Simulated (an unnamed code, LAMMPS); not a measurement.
**A ladder of settings on amorphous 57SiO2-30PbO-13Na2O (mol %) (62 atoms)**

One fixed geometry of amorphous 57SiO2-30PbO-13Na2O (mol %) (62 atoms) is solved on a ladder of settings. A setting counts as converged where the r.m.s. difference of forces stays under 1 % of the r.m.s. force.

Program: the unnamed code. Level of theory: Kohn-Sham DFT, PBE, PAW (set soft_2), plane waves. Results are calculated unless marked as measured.

### Step 1. The structure

The cell holds 62 atoms: 13 Si, 7 Pb, 6 Na and 36 O. Its edges and angles: a = 9.179 Å, b = 9.179 Å, c = 9.179 Å, α = 90.0°, β = 90.0°, γ = 90.0°. 62 atoms (13 Si, 7 Sr, 6 Na, 36 O) placed at random at 3.72 g/cm³, melted at 5000 K for 10 ps at fixed volume with the Morse and Coulomb pair potential with partial charges (Pedone, Malavasi, Menziani, Cormack and Segre, J. Phys. Chem. B 110, 11780 (2006)). Quenched from 5000 K to 300 K at 10 K/ps and fixed volume, held 5 ps, then minimised at fixed cell. Then Sr was replaced by Pb and the cell scaled by 1.008 (the potential has no terms for the new elements, so the cell is a start for a DFT relaxation).

Before any run, some limits are plain. The quench rate of 10 K/ps is many orders above laboratory rates, so the cell is likely richer in defects and strain than a real sample. The network of bonds at the start is that of the classical potential that made the cell, and needn't be the one that DFT or experiment would give. No spin–orbit coupling is included, so levels derived from the heavy atoms are approximate.

### Step 2. How the cell was made

A classical potential supplies the starting structure, since it reaches far longer times than DFT.

This step: classical MD, Morse and Coulomb pair potential with partial charges (Pedone, Malavasi, Menziani, Cormack and Segre, J. Phys. Chem. B 110, 11780 (2006)) (LAMMPS 22 Jul 2025 - Update 4).

Input file in.lmp:

```
# melt-quench of Si13Sr7Na6O36
units metal
atom_style charge
boundary p p p
region box block 0 9.1059 0 9.1059 0 9.1059
create_box 4 box
mass 1 28.0850   # Si
mass 2 87.6200   # Sr
mass 3 22.9898   # Na
mass 4 15.9990   # O
create_atoms 1 random 13 101555 NULL overlap 1.5 maxtry 2000
create_atoms 2 random 7 101562 NULL overlap 1.5 maxtry 2000
create_atoms 3 random 6 101569 NULL overlap 1.5 maxtry 2000
create_atoms 4 random 36 101576 NULL overlap 1.5 maxtry 2000
pair_style hybrid/overlay pedone 5.5 coul/long 8.0
pair_coeff * * coul/long
pair_coeff 1 4 pedone 0.340554 2.006700 2.100000 1   # Si-O
pair_coeff 2 4 pedone 0.019623 1.886000 3.328330 3   # Sr-O
pair_coeff 3 4 pedone 0.023363 1.763867 3.006315 5   # Na-O
pair_coeff 4 4 pedone 0.042395 1.379316 3.618701 22   # O-O
set type 1 charge 2.4
set type 2 charge 1.2
set type 3 charge 0.6
set type 4 charge -1.2
kspace_style pppm 1.0e-4
neigh_modify delay 0 every 1 check yes
thermo_style custom step time temp pe press density
thermo_modify norm yes
timestep 0.002
thermo 100
min_style cg
minimize 1e-4 1e-4 200 2000
reset_timestep 0
velocity all create 5000 101556 mom yes dist gaussian
# [... 14 lines left out ...]
thermo 1250
fix md all nvt temp 300 300 0.2
run 2500 post no
unfix md
thermo 100
min_style cg
minimize 0 1e-3 2000 20000
write_dump all custom glass.dump id type xs ys zs modify sort id
```

Run with:

```console
lmp -in in.lmp -log none -nocite
```

Numbers of over 12 decimals in the logs are rounded to 6 here.

Log:

```text
LAMMPS (22 Jul 2025 - Update 4)
Created orthogonal box = (0 0 0) to (9.1059 9.1059 9.1059)
Created 13 atoms
Created 7 atoms
Created 6 atoms
Created 36 atoms
PPPM initialization ...
  G vector (1/distance) = 0.38220681
  grid = 10 10 10
  estimated relative force accuracy = 5.5891564e-05
   Step          Time           Temp          PotEng         Press         Density
         0   0              0             -3.1049944      872111.46      3.7219459
        97   0.194          0             -13.123799      74402.812      3.7219459
Minimization stats:
  Stopping criterion = energy tolerance
  Energy initial, next-to-last, final =
      -3.1049944430282  -13.1226353028349  -13.1237987272218
  Force two-norm initial, final = 231.32465 1.5420718
  Iterations, force evaluations = 97 144
   Step          Time           Temp          PotEng         Press         Density
         0   0              5000          -13.123799      130174.65      3.7219459
       500   1              2365.7511     -12.812951      113298.44      3.7219459
      1000   2              2417.333      -12.837433      152246.34      3.7219459
   Step          Time           Temp          PotEng         Press         Density
[... 2 lines left out ...]
      2499   4.998          4301.72       -12.396415      155271.82      3.7219459
      3332   6.664          3876.7949     -12.3381        166372.48      3.7219459
      4165   8.33           5467.585      -12.420998      167853.76      3.7219459
      4998   9.996          4581.0615     -12.462523      152782.31      3.7219459
      5831   11.662         4871.1504     -12.358766      211567.12      3.7219459
[... 1 line left out ...]
   Step          Time           Temp          PotEng         Press         Density
[... 12 lines left out ...]
   Step          Time           Temp          PotEng         Press         Density
[... 2 lines left out ...]
    242500   485            245.87928     -13.192095      65901.102      3.7219459
    243500   487            308.1812      -13.189606      64830.728      3.7219459
   Step          Time           Temp          PotEng         Press         Density
    243500   487            308.1812      -13.189606      64830.728      3.7219459
    243532   487.064        308.1812      -13.22987       61717.175      3.7219459
Minimization stats:
  Stopping criterion = linesearch alpha is zero
  Energy initial, next-to-last, final =
     -13.1896062304372   -13.229869935665   -13.229869935665
  Force two-norm initial, final = 11.396396 0.083567515
  Iterations, force evaluations = 32 91
```

### Step 3. Plane-wave single point

The first run fixes the reference, at a cutoff of 420 eV.

Input file input.yaml:

```yaml
crystal:
  lattice:
    - [9.17875, 0.0, 0.0]
    - [0.0, 9.17875, 0.0]
    - [0.0, 0.0, 9.17875]
  atoms:
    - { symbol: Si, position: [0.4619, 0.68775, 0.65864] }
    - { symbol: Si, position: [0.91231, 0.18426, 0.45402] }
    - { symbol: Si, position: [0.86126, 0.67889, 0.70568] }
    - { symbol: Si, position: [0.60411, 0.05673, 0.45599] }
    - { symbol: Si, position: [0.13498, 0.20519, 0.88074] }
    - { symbol: Si, position: [0.88052, 0.025, 0.73364] }
    - { symbol: Si, position: [0.61693, 0.35956, 0.11563] }
    - { symbol: Si, position: [0.38104, 0.4831, 0.90017] }
    - { symbol: Si, position: [0.44199, 0.06264, 0.17104] }
    - { symbol: Si, position: [0.01664, 0.80198, 0.27007] }
    - { symbol: Si, position: [0.67715, 0.75011, 0.94765] }
    - { symbol: Si, position: [0.03957, 0.41724, 0.6368] }
    - { symbol: Si, position: [0.16675, 0.25741, 0.22127] }
    - { symbol: Pb, position: [0.50391, 0.02698, 0.80497] }
    - { symbol: Pb, position: [0.01484, 0.52682, 0.04437] }
    - { symbol: Pb, position: [0.8514, 0.07859, 0.10764] }
    - { symbol: Pb, position: [0.69288, 0.72864, 0.36364] }
    - { symbol: Pb, position: [0.37835, 0.67737, 0.21826] }
    - { symbol: Pb, position: [0.18088, 0.85013, 0.89241] }
    - { symbol: Pb, position: [0.24223, 0.01409, 0.51812] }
    - { symbol: Na, position: [0.75682, 0.3694, 0.82329] }
    - { symbol: Na, position: [0.38499, 0.40234, 0.41666] }
    - { symbol: Na, position: [0.62513, 0.40007, 0.53017] }
    - { symbol: Na, position: [0.8239, 0.45573, 0.33029] }
    - { symbol: Na, position: [0.36891, 0.29051, 0.66988] }
    - { symbol: Na, position: [0.19605, 0.63819, 0.48764] }
    - { symbol: O, position: [0.42383, 0.52072, 0.73141] }
    - { symbol: O, position: [0.89961, 0.91794, 0.32497] }
    - { symbol: O, position: [0.30677, 0.15296, 0.24911] }
    - { symbol: O, position: [0.48703, 0.1644, 0.5229] }
    - { symbol: O, position: [0.20991, 0.42181, 0.22726] }
    - { symbol: O, position: [0.24122, 0.10568, 0.78075] }
    - { symbol: O, position: [0.90952, 0.34755, 0.53724] }
    - { symbol: O, position: [0.56009, 0.73731, 0.80935] }
    - { symbol: O, position: [0.55249, 0.18848, 0.1057] }
    - { symbol: O, position: [0.53209, 0.43958, 0.98251] }
    - { symbol: O, position: [0.74656, 0.15516, 0.4081] }
    - { symbol: O, position: [0.62494, 0.92171, 0.55728] }
    - { symbol: O, position: [0.28736, 0.33754, 0.903] }
    - { symbol: O, position: [0.17663, 0.83274, 0.33077] }
    - { symbol: O, position: [0.01626, 0.803, 0.09655] }
    - { symbol: O, position: [0.74779, 0.13715, 0.73294] }
    - { symbol: O, position: [0.98896, 0.0671, 0.86381] }
    - { symbol: O, position: [0.63226, 0.70063, 0.10286] }
    - { symbol: O, position: [0.89089, 0.84919, 0.70569] }
    - { symbol: O, position: [0.10973, 0.21278, 0.05978] }
    - { symbol: O, position: [0.03445, 0.33555, 0.79489] }
    - { symbol: O, position: [0.71894, 0.91625, 0.94728] }
    - { symbol: O, position: [0.97239, 0.08285, 0.58019] }
    - { symbol: O, position: [0.74432, 0.60655, 0.60679] }
    - { symbol: O, position: [0.02934, 0.20918, 0.32544] }
    - { symbol: O, position: [0.28734, 0.60876, 0.96662] }
    - { symbol: O, position: [0.32631, 0.79798, 0.67029] }
    - { symbol: O, position: [0.78888, 0.3545, 0.08961] }
    - { symbol: O, position: [0.01256, 0.58742, 0.67653] }
    - { symbol: O, position: [0.58099, 0.42138, 0.27074] }
    - { symbol: O, position: [0.9629, 0.64294, 0.32254] }
    - { symbol: O, position: [0.3852, 0.95668, 0.05348] }
    - { symbol: O, position: [0.53358, 0.98912, 0.3027] }
    - { symbol: O, position: [0.81211, 0.64425, 0.8776] }
    - { symbol: O, position: [0.46314, 0.6491, 0.48769] }
    - { symbol: O, position: [0.18316, 0.38341, 0.55602] }
kpoints:
  mp_grid: { grid: [2, 2, 2] }
hamiltonian:
  xc: pbe
scf:
  occupations: { method: gaussian, width: 0.05 }
output:
  forces: true
  stress: true
  populations: true
  dos:
    method: { smearing: { sigma: 0.1 } }
    de: 0.1
    projected: { site_lists: { Na: [Na], O: [O], Pb: [Pb], Si: [Si] } }
  eigenvalues: true
  write_density: true
  write_potential: true
  volumetric_format: npy
  elf: true
```

Run with:

```console
dft run input.yaml --threads 4 --pin off --max-ram 8192MiB --backend cpu --events-out ev --progress --plain --runs-dir out
```

Log:

```text
Engine: dft, x86_64-unknown-linux-gnu
Pseudopotentials: kind: paw
Pseudopotential: Si, paw, valence charge 4, recommended cutoff 420 eV (normal), Si.paw
Pseudopotential: Pb, paw, valence charge 14, recommended cutoff 420 eV (normal), Pb.paw
Pseudopotential: Na, paw, valence charge 9, recommended cutoff 420 eV (normal), Na.paw
Pseudopotential: O, paw, valence charge 6, recommended cutoff 420 eV (normal), O.paw
[... 5 lines on functional and potentials left out ...]
Crystal: 62 atoms, lattice volume = 773.305 Å³
Basis set: ecut = 420 eV, 15203 PW (Γ), exchange–correlation on 128×128×128 points (8 copies of the dense FFT grid, shifted against one another)
Bands: 272, of which v1, the nominal top of the filled ones, is band 210 counted from 1 (209 counted from 0)
Symmetry: 1 space group operations
Space group: P1 (ITA 1), of the structure as read, at distance tolerance 9.2e-5 Å
k-points: 8
[... 9 lines on functional and potentials left out ...]
Initial density: superposition of atomic densities (neutral atoms: chi_scale 0, normalization atom), corrected by the library's trained network
Initial wavefunctions: pseudopotential atomic-orbital guess
Functional: x = pbe(κ = 0.804, μ = 0.219515), c = pbe(β = 0.066725)
SCF iter   1: F=—  HF=-120998.653879 eV  |F-HF|=—  |Δ(HF+E_count)|=         —  Δρ=2.70e-3  dr2=1.02e-1  ethr=1.77e-3  ⟨swp⟩=6.0  Hψ=9868  notcnv=0  defer=244
preconditioner: auto → Resta (q_TF=auto, 2.464 Å⁻¹)  ε∞=3.4  [insulator: Δε(μ)=3.197 eV  Ē_g=17.463 eV  σ=0.050 eV  W_gap=1.00  n_scr=178 (ndim 8)  ℏωp=27.0 eV  f_vac=0.033  D(μ)=0.00/eV (n_scr^D=0)  ε∞_Penn≈3.4]
SCF iter   2: F=—  HF=-120998.635149 eV  |F-HF|=—  |Δ(HF+E_count)|=   1.87e-2  Δρ=1.44e-3  dr2=1.80e-2  ethr=2.42e-5  ⟨swp⟩=2.1  Hψ=3221  notcnv=0  defer=350
SCF iter   3: F=—  HF=-120998.634140 eV  |F-HF|=—  |Δ(HF+E_count)|=   1.01e-3  Δρ=6.64e-4  dr2=5.08e-3  ethr=4.29e-6  ⟨swp⟩=2.0  Hψ=3083  notcnv=0  defer=350
SCF iter   4: F=—  HF=-120998.633667 eV  |F-HF|=—  |Δ(HF+E_count)|=   4.73e-4  Δρ=2.25e-4  dr2=4.64e-4  ethr=1.21e-6  ⟨swp⟩=2.0  Hψ=2939  notcnv=0  defer=350
SCF iter   5: F=—  HF=-120998.633688 eV  |F-HF|=—  |Δ(HF+E_count)|=   2.14e-5  Δρ=1.11e-4  dr2=8.16e-5  ethr=1.11e-7  ⟨swp⟩=2.0  Hψ=3291  notcnv=0  defer=350
SCF iter   6: F=—  HF=-120998.634080 eV  |F-HF|=—  |Δ(HF+E_count)|=   3.92e-4  Δρ=4.19e-5  dr2=1.17e-5  ethr=1.94e-8  ⟨swp⟩=2.0  Hψ=3565  notcnv=0  defer=390
SCF iter   7: F=—  HF=-120998.634083 eV  |F-HF|=—  |Δ(HF+E_count)|=   3.43e-6  Δρ=1.79e-5  dr2=2.15e-6  ethr=2.79e-9  ⟨swp⟩=2.0  Hψ=3139  notcnv=0  defer=402
SCF iter   8: F=—  HF=-120998.634084 eV  |F-HF|=—  |Δ(HF+E_count)|=   4.45e-7  Δρ=6.53e-6  dr2=2.90e-7  ethr=5.12e-10  ⟨swp⟩=2.0  Hψ=3083  notcnv=0  defer=402
SCF iter   9: F=-120998.634084 eV  HF=-120998.634084 eV  |F-HF|=1.28e-8  |Δ(HF+E_count)|=   1.66e-7  Δρ=2.50e-6  dr2=4.38e-8  ethr=2.38e-11  ⟨swp⟩=18.4  Hψ=19105  notcnv=0
SCF 1 converged in 9 iterations: F = -120998.634084 eV  dr2 = 4.38e-8
  greatest PAW one-centre occupation: 1.000 electrons in one spin orbital (limit 2), on the Na atom at site 24 (counted from 0), in its partial waves of l = 0
SCF converged after 9 iterations
Free energy (F): -120998.634084 eV
Harris-Foulkes:  -120998.634084 eV  (|F-HF|=1.28e-8)
Internal energy: -120998.634084 eV  (E = F + TS)
E sigma→0 (E₀):  -120998.634084 eV
Fermi energy:    8.599214 eV
--- Per-component energies (eV) ---
  E_band       = -1758.289216
  E_kinetic    = 9761.023047
  E_local      = -28088.352555  (includes V_loc(G=0)·N_el)
  E_nonlocal   = 5195.755811
  E_hartree    = 10276.308819
  E_xc         = -5207.615991
  E_vxc        = -5295.328464  (∫ρ·V_xc dr)
  E_paw        = -86775.587504  (= ΣΔE_a)
  E_vpaw       = -3884.095364  (= ΣTr[D̂ρ^β])
  E_aug_tail   = 0.090940  (compensation charges beyond the density's cutoff)
  E_ewald      = -26160.256651
  E_smearing   = -0.000000  (= −TS)
  E_closure    = -0.000000  (closes the sum)
  Σ components = -120998.634084   (vs F -120998.634084, Δ=0.00e0)
--- Forces (eV/Å), atoms counted from 1 ---
  atom   1  Si     0.62392121    -0.29490523     1.91254712
  atom   2  Si     0.39079914     0.32474047     1.32236883
  atom   3  Si    -0.32705524    -0.44443446     1.04471239
  atom   4  Si    -0.20023401     0.01153845    -0.27647779
  atom   5  Si     0.27562810     1.58650754    -0.77740418
  atom   6  Si    -0.71569173     0.80032164    -1.28591698
  atom   7  Si    -0.95819774    -0.84320548     0.14514808
  atom   8  Si     0.04760101    -1.35150278     0.22617358
  atom   9  Si     0.37168055     2.49251641     0.56840534
  atom  10  Si    -0.69727691    -0.28611079     0.19884254
  atom  11  Si     0.31008963    -0.44213643    -1.52160670
  atom  12  Si     0.23682503    -1.24745665     0.50677001
  atom  13  Si     0.59109432    -0.35936079    -0.62775299
  atom  14  Pb     1.86041054    -0.69756478     0.24674466
[...]
atom  61  O      0.31201562    -1.01866974    -0.60347554
  atom  62  O      1.93644483     0.34905514    -1.07123643
  max |Σ_I F_I| component: 3.55e-5 eV/Å
--- Stress (GPa, compression-positive) ---
        9.594540      -0.828592       0.040786
       -0.828593       8.942038      -1.075470
        0.040786      -1.075470      10.217457
  P = ⅓ Tr σ = 9.5847 GPa (95.847 kbar)
--- Band table (eV; the first three rows and the last of 8) ---
  k-point 0: bands = ["-44.4133", "-43.6754", "-43.5166", "-43.3788", [... 256 levels ...], "16.6285", "16.6743", "16.7920", "16.8852", "16.9685", "17.0205", "17.0808", "17.1177", "17.2785", "17.3493", "17.3773", "17.4812"]
[...]
--- Löwdin populations: 62 sites ---
  site symbol       q [e]
     0     Si      2.3694
     1     Si      2.2806
     2     Si      2.3101
[...]
61      O      6.9720
  spilling = 0.008708 (of n_electrons = 420.000000)
```

Wall time 35 s (4 threads of AMD EPYC 9R14 (Zen 4), shared host); peak memory 4.7 GiB; 2.3 min of CPU time.

In the SCF lines HF is the Harris–Foulkes energy and dr2 the Hartree energy of the density residual, in eV; the loop may stop once dr2 is under the threshold and the program's other checks hold. Hψ counts applications of the Hamiltonian.

The run gave:

```
free energy                                      : -120998.6341 eV
free energy per atom                             : -1951.5909 eV/atom
SCF cycles                                       : 9
pressure                                         : 9.585 GPa
r.m.s. force component                           : 0.9143 eV/Å
longest force                                    : 2.94 eV/Å
Fermi energy                                     : 8.599 eV
gap (highest filled to lowest empty level) : 3.138 eV
spilling of the projection                       : 0.008708
```

The r.m.s. force component of 0.91 eV/Å and the pressure of 9.6 GPa set the scale for the differences below.

### Step 4. Γ point alone

Γ alone is the cheapest sampling; it is sound only if the cell is large enough.

input.yaml, the sections that differ from step 3:

```yaml
kpoints:
  mp_grid: { grid: [1, 1, 1] }
output:
  forces: true
  stress: true
  populations: true
  dos:
    method: { smearing: { sigma: 0.15 } }
    de: 0.1
    projected: { site_lists: { Na: [Na], O: [O], Pb: [Pb], Si: [Si] } }
  eigenvalues: true
# crystal, hamiltonian, scf: as in step 3
```

Log:

```text
[...]
Crystal: 62 atoms, lattice volume = 773.305 Å³
Basis set: ecut = 420 eV, 15203 PW (Γ), exchange–correlation on 128×128×128 points (8 copies of the dense FFT grid, shifted against one another)
Bands: 272, of which v1, the nominal top of the filled ones, is band 210 counted from 1 (209 counted from 0)
Symmetry: 1 space group operations
[...]
k-points: 1
[...]
SCF iter   1: F=—  HF=-120998.778057 eV  |F-HF|=—  |Δ(HF+E_count)|=         —  Δρ=2.86e-3  dr2=1.02e-1  ethr=1.77e-3  ⟨swp⟩=6.0  Hψ=1238  notcnv=0  defer=33
[...]
SCF iter   9: F=-120998.758622 eV  HF=-120998.758622 eV  |F-HF|=1.03e-8  |Δ(HF+E_count)|=   1.59e-7  Δρ=2.58e-6  dr2=4.67e-8  ethr=2.38e-11  ⟨swp⟩=13.0  Hψ=1527  notcnv=0
SCF 1 converged in 9 iterations: F = -120998.758622 eV  dr2 = 4.67e-8
[...]
SCF converged after 9 iterations
Free energy (F): -120998.758622 eV
[...]
Internal energy: -120998.758622 eV  (E = F + TS)
E sigma→0 (E₀):  -120998.758622 eV
Fermi energy:    8.662664 eV
[...]
--- Forces (eV/Å), atoms counted from 1 ---
  atom   1  Si     0.62252990    -0.29403028     1.93075859
  atom   2  Si     0.39922814     0.35196886     1.31737588
  atom   3  Si    -0.30111124    -0.43700968     0.99920010
  atom   4  Si    -0.17666808     0.02131374    -0.26918413
  atom   5  Si     0.24579123     1.60207542    -0.78641208
  atom   6  Si    -0.72196286     0.80449828    -1.28414023
  atom   7  Si    -0.92565510    -0.83171404     0.13904895
  atom   8  Si     0.07811250    -1.41426698     0.24882452
  atom   9  Si     0.36022752     2.51545915     0.56440370
  atom  10  Si    -0.69665714    -0.27646888     0.22494361
  atom  11  Si     0.31116724    -0.44217832    -1.54073962
  atom  12  Si     0.22220375    -1.25100251     0.50548495
  atom  13  Si     0.57823294    -0.32584837    -0.61638906
  atom  14  Pb     1.86735907    -0.70842106     0.27981934
[...]
atom  61  O      0.32254205    -1.06839700    -0.67434102
  atom  62  O      1.93593461     0.34705537    -1.06984070
  max |Σ_I F_I| component: 2.89e-5 eV/Å
--- Stress (GPa, compression-positive) ---
        9.700590      -0.858156       0.042651
       -0.858157       8.880096      -1.059321
        0.042651      -1.059321      10.182344
  P = ⅓ Tr σ = 9.5877 GPa (95.877 kbar)
--- Band table (eV) ---
[...]
--- Löwdin populations: 62 sites ---
  site symbol       q [e]
     0     Si      2.3674
     1     Si      2.2800
     2     Si      2.3099
[...]
61      O      6.9732
  spilling = 0.008701 (of n_electrons = 420.000000)
```

Wall time 5 s (4 threads); peak memory 1.1 GiB; 18 s of CPU time.

Forces differ from the reference by 23 meV/Å r.m.s., 2.5 % of their size, over a tolerance of 1 %; the energy by -2.0 meV/atom and the gap by +0.26 eV. The setting is coarser than the default on purpose.

(Part 1 of 3 ends here.)

[Logs are printed without paths, hosts, clocks, repeated set-up lines and the standing remarks that a program may print on its own settings, such as how far it seeks lower states.]

[Hosts, paths, dates, database ids (printed as entryN), source tags and the programs' standing remarks are cut or masked in the printed files.]
